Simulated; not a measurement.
# ZnS (F-43m): V_S, q = +2, part 2 of 2

One charge state (+2) of a vacancy in ZnS (F-43m), run in a cell of 54 host atoms with 1 S taken out.

Plane-wave PAW DFT, r2SCAN; relaxation and single points of a defect supercell at fixed charge in a uniform background.

So far: The starting structure; Relaxation, r2SCAN.

## 3. Single point

Level of this step: plane-wave PAW DFT, r2SCAN; single point of a charged defect supercell on the structure relaxed with r2SCAN; PAW set soft_1.

Defect states can disperse in a cell of this size, so the energy is taken again at a 2×2×2 shifted mesh, on the relaxed structure. This run also reports how far each state near the gap is spread.

The sampling is now a 2×2×2 shifted mesh.

File qp2.point/input.yaml:

```yaml
crystal:
  checkpoint: "../qp2.relax.run"
  host: checkpoint
total_charge: 2
basis:
  ecutwfc: 500
  xc_grid: 2
hamiltonian:
  xc: r2scan
  pseudopotentials: { kind: paw, paw: { folder: soft_1 } }
kpoints:
  mp_grid: { grid: [2, 2, 2], shift: [0.5, 0.5, 0.5] }
scf:
  occupations: { method: fermi_dirac, width: 0.01 }
  max_iter: 80
output:
  forces: true
  eigenvalues: true
  charged_corrections:
    epsilon: 6.09
    static_epsilon: 9.21
    defect_position: [0.25, 0.583333, 0.583333]
  eigenstates: { localisation: true }
  populations: true
  band_densities: [{ bands: [v1, v1] }, { bands: [c1, c1] }]
  write_density: true
  write_potential: true
  volumetric_format: npy
checkpoint:
  read: "../qp2.relax.run"
  write: "../qp2.point.run"
  compress: false
  write_wavefunctions: false
  write_every: 100000
```

Started as:

```console
dft run input.yaml --threads 4 --pin off --max-ram 15073MiB --backend cpu --events-out ev --progress --plain --runs-dir out
```

Numbers of over 12 decimals in the logs are rounded to 6 here.

What it wrote:

```text
[...]
crystal.checkpoint: the structure is that of <dir>, a `relax` run, at its step 8: its result, under r2scan at a charge of 2 e; 53 atoms read, 0 with a starting moment; crystal.structure_sha256 for this input is
[...]
Crystal: 53 atoms, lattice volume = 964.858 Å³
Basis set: ecut = 500 eV, 24357 PW (Γ), exchange–correlation on 162×162×162 points (8 copies of the dense FFT grid, shifted against one another)
Bands: 292, of which v1, the nominal top of the filled ones, is band 239 counted from 1 (238 counted from 0)
Symmetry: 1 space group operations
[...]
k-points: 4 of 8 (time reversal used)
[...]
Stability of the state it starts from, as read at its close in the unpolarized treatment: not read negative (Ritz values of 1 − χ₀K, real part plus size of imaginary part, from 1.1 to 1.9, by its mixing steps under no symmetry)
[...]
SCF iter   9: F=-113406.660496 eV  HF=-113406.660496 eV  |F-HF|=1.32e-8  |Δ(HF+E_count)|=   2.33e-8  Δρ=1.17e-6  dr2=4.30e-8  dr2_τ=7.29e-10  ethr=2.09e-11  ⟨swp⟩=18.8  Hψ=11465  notcnv=0
SCF 1 converged in 9 iterations: F = -113406.660496 eV  dr2 = 4.30e-8
[...]
SCF converged after 9 iterations
Free energy (F): -113406.660496 eV
[...]
Internal energy: -113406.660496 eV  (E = F + TS)
E sigma→0 (E₀):  -113406.660496 eV
Fermi energy:    7.659175 eV
[...]
--- Forces (eV/Å), atoms counted from 1 ---
  atom   1  Zn     0.02264247     0.03023304     0.02980065
  atom   2  S     -0.02339034    -0.03110552    -0.03001931
  [... 3 atoms left out ...]
  atom   6  S      0.02484450    -0.04391368    -0.04591444
  [... 6 atoms left out ...]
  atom  13  S      0.02298093    -0.04537668    -0.04479012
  [... 2 atoms left out ...]
  atom  16  Zn     0.01601244     0.01363068     0.01388748
  [... 4 atoms left out ...]
  atom  21  S     -0.04650932    -0.04553523     0.02440323
  [... 3 atoms left out ...]
  atom  25  S     -0.04577666     0.02358102    -0.04406009
  [... 1 atom left out ...]
  atom  27  S     -0.06262520    -0.00687896    -0.00629824
  atom  28  Zn     0.01380585     0.01574540     0.01305332
  [... 3 atoms left out ...]
  atom  32  Zn     0.01399442     0.01267431     0.01605251
  [... 1 atom left out ...]
  atom  34  Zn     0.00414242     0.00323262     0.00292616
  [... 16 atoms left out ...]
  atom  51  S     -0.04443003    -0.04678237     0.02508973
  [... 2 atoms left out ...]
  max |Σ_I F_I| component: 1.87e-4 eV/Å
--- Charged-cell corrections in eV (Makov–Payne, q = +2.000 e, ε = 6.090 of the electrons, 9.210 with the ions) ---
[...]
E_corr1          = +1.382239  (monopole, q²α_M/2εL)
  F Makov-Payne    = n/a  (the rows are of the electrons' constant alone; dft place-levels tells what screens the charge)
[...]
--- Band table (eV) ---
[...]
[... further k-points left out ...]
--- Löwdin populations: 53 sites ---
  site symbol       q [e]
     0     Zn     10.6470
     1      S      7.1209
  [... 3 atoms left out ...]
     5      S      7.1091
  [... 6 atoms left out ...]
    12      S      7.1091
  [... 2 atoms left out ...]
    15     Zn     10.6914
  [... 4 atoms left out ...]
    20      S      7.1091
  [... 3 atoms left out ...]
    24      S      7.1091
  [... 1 atom left out ...]
    26      S      7.1092
    27     Zn     10.6914
  [... 3 atoms left out ...]
    31     Zn     10.6914
  [... 1 atom left out ...]
    33     Zn     10.6908
  [... 16 atoms left out ...]
    50      S      7.1091
  [... 2 atoms left out ...]
  spilling = 0.011097 (of n_electrons = 478.000000)
--- Band densities, each state counted as filled ---
  window                                       electrons  max residual (eV)  cut levels
  bands: [v1, v1]                               2.000000             1.0e-9           1
  bands: [c1, c1]                               2.000000             4.9e-4           0
```

Elapsed: 2.5 min, on 4 threads of Arm Neoverse V2, shared host; peak memory 6.1 GiB; 9.6 min of CPU time.

The column dr2 measures how far the density is from self-consistency, as an energy; F and HF (Harris–Foulkes) agree once it is small.

Under r2SCAN at a 2×2×2 shifted mesh the largest force component on this structure is 0.06 eV/Å.

From eigenstates.tsv, first k-point; energies on the run's zero. The participation number counts the atoms that a state is spread over, of 53; bands count from 0.

```
spin  band  energy (eV)  occupation  participation  largest share on  share
both   233        5.850        2.00           39.3                S6   0.04
both   234        6.048        2.00           36.5               S37   0.05
both   235        6.052        2.00           41.3               S53   0.04
both   236        6.052        2.00           41.3               S31   0.04
both   237        6.537        2.00           36.7               S53   0.04
both   238        6.537        2.00           36.7               S31   0.04
both   239        8.775        0.00           10.6              Zn16   0.15
both   240       10.107        0.00           44.2              Zn34   0.05
both   241       10.594        0.00           27.3              Zn34   0.13
both   242       10.632        0.00           40.7              Zn32   0.06
both   243       10.632        0.00           40.7              Zn16   0.06
```

Under r2SCAN at the first k-point of a 2×2×2 shifted mesh, the highest filled state is spread over 37 of 53 atoms, and the lowest empty one, 2.24 eV above it, is spread over 11 of 53 atoms.

Löwdin populations of the atoms near the centre, and their excess over far atoms of the same element, which can also hold differences between inequivalent host sites (the log counts sites from 0):

```
atom  distance from the centre (Å)  electrons  excess
Zn34                          2.70     10.691   0.038
Zn32                          2.71     10.691   0.038
Zn28                          2.71     10.691   0.038
Zn16                          2.72     10.691   0.038
 S25                          3.69      7.109  -0.012
 S51                          3.69      7.109  -0.012
  S6                          3.69      7.109  -0.012
 S27                          3.70      7.109  -0.012
```

Smooth density of the highest filled band in the ac plane at fractional y = 0.583, through the centre, with atoms of S within 0.45 Å of it.

Ten steps, logarithmic in the rise over the least value, from '_' (0.00 × 1e-2 Å⁻³) to '@' (1.12 × 1e-2 Å⁻³), each cell a mean:
```
::--==++##@@@@##====::::::==**%%@@@@##**==::::::==**%%%%**==--
==::..==**%%@@**==##**--..::++##%%##++####++::..--++####====++
**==....--****++##@@%%**--..::==****##@@@@##==::..::==++++##%%
##++--....::--==##%%%%**==::__..--++%%@@@@%%**--..__::==**##%%
**++==::____..::==****++==::____..--++######++--..__..::==++**
====--::..____..::--====--::::::....::--======::........::====
----::::..________..::------==++++==::..--++--::--==++==----==
--::::....____________::----++######++--::++++--==**####**==::
::::....________________..--++##@@@@##++::::----==**%%@@%%**--
==::....________________..::--++##**==++==::....--++####++==++
**==::..__________________....--++**##%%##++--....::==**##%%%%
%%**--..______________________..--**%%@@@@##==::__..--++%%@@@@
##++--..____________..........__..==**####**==::____..--++##%%
++==--::::::..........::::::::::....--==++++==::::::::..::==++
**++====++++==--::..::::--====++==--..::++**++====++++==::::==
****++++##%%##++--::::--====**####**==::--****++**%%%%%%**----
--====++##@@@@##++==::--====++##%%%%**==::--==++**%%@@@@%%**==
++::::==**%%@@**==##**--::--==**##**::++++--::--++##@@%%++**##
%%++::..--****++##@@%%**--::::--++++**%%##++--..::==****##@@@@
%%**==....::--++##%%%%**==::__..--==**%%%%**==::..::--++##@@@@
##**==..____..::==****++--..____..::==++**++==..____..--++##%%
++++--::....____::------::..::::::....::----::____......--==++
****========--::..::++++----++**++==::..==++--::::====--::::++
****++++######++::..==++====**%%%%##**----**++--==**##**++::--
```
Columns run along a (11.1 Å), rows up along c (11.1 Å). Atoms in or near the plane, at fractional coordinates: S at (0.25, 0.25), S at (0.25, 0.92), S at (0.59, 0.25), S at (0.59, 0.58), S at (0.58, 0.92), S at (0.92, 0.25), S at (0.92, 0.58), S at (0.92, 0.92).

Smooth density of the lowest empty band in the ac plane at fractional y = 0.583, through the centre, with atoms of S within 0.45 Å of it.

Ten steps, logarithmic in the rise over the least value, from '0' (0.00 × 1e-2 Å⁻³) to '9' (4.11 × 1e-2 Å⁻³), each cell a mean:
```
2222235776433210000001234688523
4222355455311100000000011356445
5211135666531000010000000135666
3223333456653210000000001235665
4555555543333332000000001233322
6777777777642233100122101233114
7899888999875234311233321134225
7899999999998524542344444235524
6899999999998744664566556655653
4689999999998753664777666777565
4467899999998763464677655677546
4246789999998764245345544455435
3213578999998764213311233332212
2211256899998764212220011111001
1122124678998763222221000000000
0012344446777643444321000000000
0001245654455423665310000000010
0000123466421124663331000010011
0001246765643334555775310000000
0001346776433333334787532100010
0001245666411222112466643210000
0001345566531001000345554431000
0000245665543100000234555654100
1110146776543200000123456776401
```
Columns run along a (11.1 Å), rows up along c (11.1 Å). Atoms in or near the plane, at fractional coordinates: S at (0.25, 0.25), S at (0.25, 0.92), S at (0.59, 0.25), S at (0.59, 0.58), S at (0.58, 0.92), S at (0.92, 0.25), S at (0.92, 0.58), S at (0.92, 0.92).

Valence density in the ac plane at fractional y = 0.583, through the centre, with atoms of S within 0.45 Å of it. It is the smooth field of the valence electrons, not physical close to the nuclei.

Values in units of 1e-1 e/Å³, 13 rows by 16 columns, each cell a mean:
```
 3.7  2.6  6.7  9.3  8.6  4.9  2.9  4.1 10.0  8.1  7.0  3.3  3.0  8.3  8.5  8.7
 4.9  1.0  2.1  7.1  9.0  7.1  1.5  1.2  5.5  8.0  9.3  2.8  0.9  3.2  8.0  9.7
 3.0  0.7  0.3  1.2  4.1  4.6  1.8  0.5  0.9  3.4  5.2  2.4  0.6  0.7  2.6  5.2
 2.6  0.7  0.1  0.1  0.7  2.5  3.5  2.2  2.1  2.1  4.6  5.0  1.9  1.9  2.5  3.8
 2.5  0.7  0.1  0.0  0.1  0.6  1.9  4.3  9.0  8.2  5.4  4.7  3.7  7.6  8.7  6.6
 4.2  0.7  0.1  0.0  0.0  0.1  0.3  1.7  7.7  6.7  9.1  2.7  1.5  5.7  7.5  9.1
 4.2  0.8  0.2  0.1  0.1  0.1  0.1  0.3  1.7  6.2  7.5  2.7  0.5  0.9  4.6  8.1
 3.7  1.5  1.0  0.9  0.7  0.9  0.7  0.8  1.1  1.6  3.6  3.1  1.2  1.0  1.4  3.1
 5.4  3.7  5.3  7.2  5.0  3.2  3.2  3.6  7.0  6.6  4.5  5.2  3.6  6.1  6.9  4.8
 3.9  1.9  5.5  8.6  8.0  6.2  2.8  3.5  9.3  6.5  8.5  2.7  2.3  7.7  7.2  9.0
 4.6  0.9  1.1  5.1  9.2  6.5  1.5  0.8  3.1  8.0  8.7  2.8  0.6  1.8  6.9  9.6
 3.3  1.1  0.6  1.0  2.9  3.9  1.6  0.6  0.7  1.9  4.0  2.5  0.8  0.6  1.4  3.6
 5.6  3.3  3.5  4.3  3.4  6.0  4.8  2.9  4.1  3.6  4.7  6.3  2.9  3.8  4.2  3.6
```
Columns run along a (11.1 Å), rows up along c (11.1 Å). Atoms in or near the plane, at fractional coordinates: S at (0.25, 0.25), S at (0.25, 0.92), S at (0.59, 0.25), S at (0.59, 0.58), S at (0.58, 0.92), S at (0.92, 0.25), S at (0.92, 0.58), S at (0.92, 0.92).

From the caveats of place-levels on the r2SCAN run of this state at a 2×2×2 shifted mesh, each cut to its opening words:

- charge +2: its alignment with the host at atomic sites is doubtful: the mean over the far sites moves by -0.1392 eV from their farther parts to their nearer, more than [...]

## 4. What came out

| Quantity | Value |
| --- | --- |
| charge | +2 |
| total moment | none, the run has no spin polarisation |
| energy gained in the first finished relaxation of this state as set up | 2.03 eV, from the randomly displaced start |
| largest displacement from the ideal sites | 0.45 Å |
| atoms nearest to the centre | Zn 2.70, Zn 2.71, Zn 2.71, Zn 2.72, S 3.69, S 3.69, S 3.69, S 3.70, S 3.70, S 3.70, S 3.70, S 3.70, S 3.70, S 3.70 Å |
| correction by place-levels, image charge and alignment (r2SCAN) | 0.34 eV |
| highest filled state at the first k-point | spread over 37 of 53 atoms |
| lowest empty state at the first k-point | 2.24 eV above it, spread over 11 of 53 atoms |

In words: At charge +2 the cell relaxes by 2.03 eV from its start (a figure that depends in part on that start) in its first finished relaxation; after the last one (r2SCAN) atoms stand up to 0.45 Å from the ideal sites; at the first k-point the highest filled state is spread over 37 of 53 atoms and the lowest empty one lies 2.24 eV above it. place-levels (r2SCAN) holds charge +2 at 0 μB, and puts (+2/+1) at 0.77 eV (no change of the lowest state) above the valence top, with a gap of 3.13 eV. The energy fell by 2.035 eV from the randomly displaced start; against the sites as typed, Zn28 ends farthest off, by 0.45 Å, once the mean shift is taken out. Against a neutral run at the same places, place-levels reads the difference in charge as narrow (0.72 Å where it is widest against the cell, wide from 1.57 Å); the carrier so read can be that of either run. What this leaves open: r2SCAN makes the gap too small and tends to spread out bound carriers.

[Logs are printed without paths, hosts, clocks, repeated set-up lines and the standing remarks that a program may print on its own settings, such as how far it seeks lower states.]

[Hosts, paths, dates, database ids (printed as entryN), source tags and the programs' standing remarks are cut or masked in the printed files.]

[A defect's name tells the site on which it was built; relaxed atoms can leave that site.]

[For some hosts the program warned that the k-mesh of the response run may be too coarse for force constants and the static dielectric constant; such warnings are not shown here.]
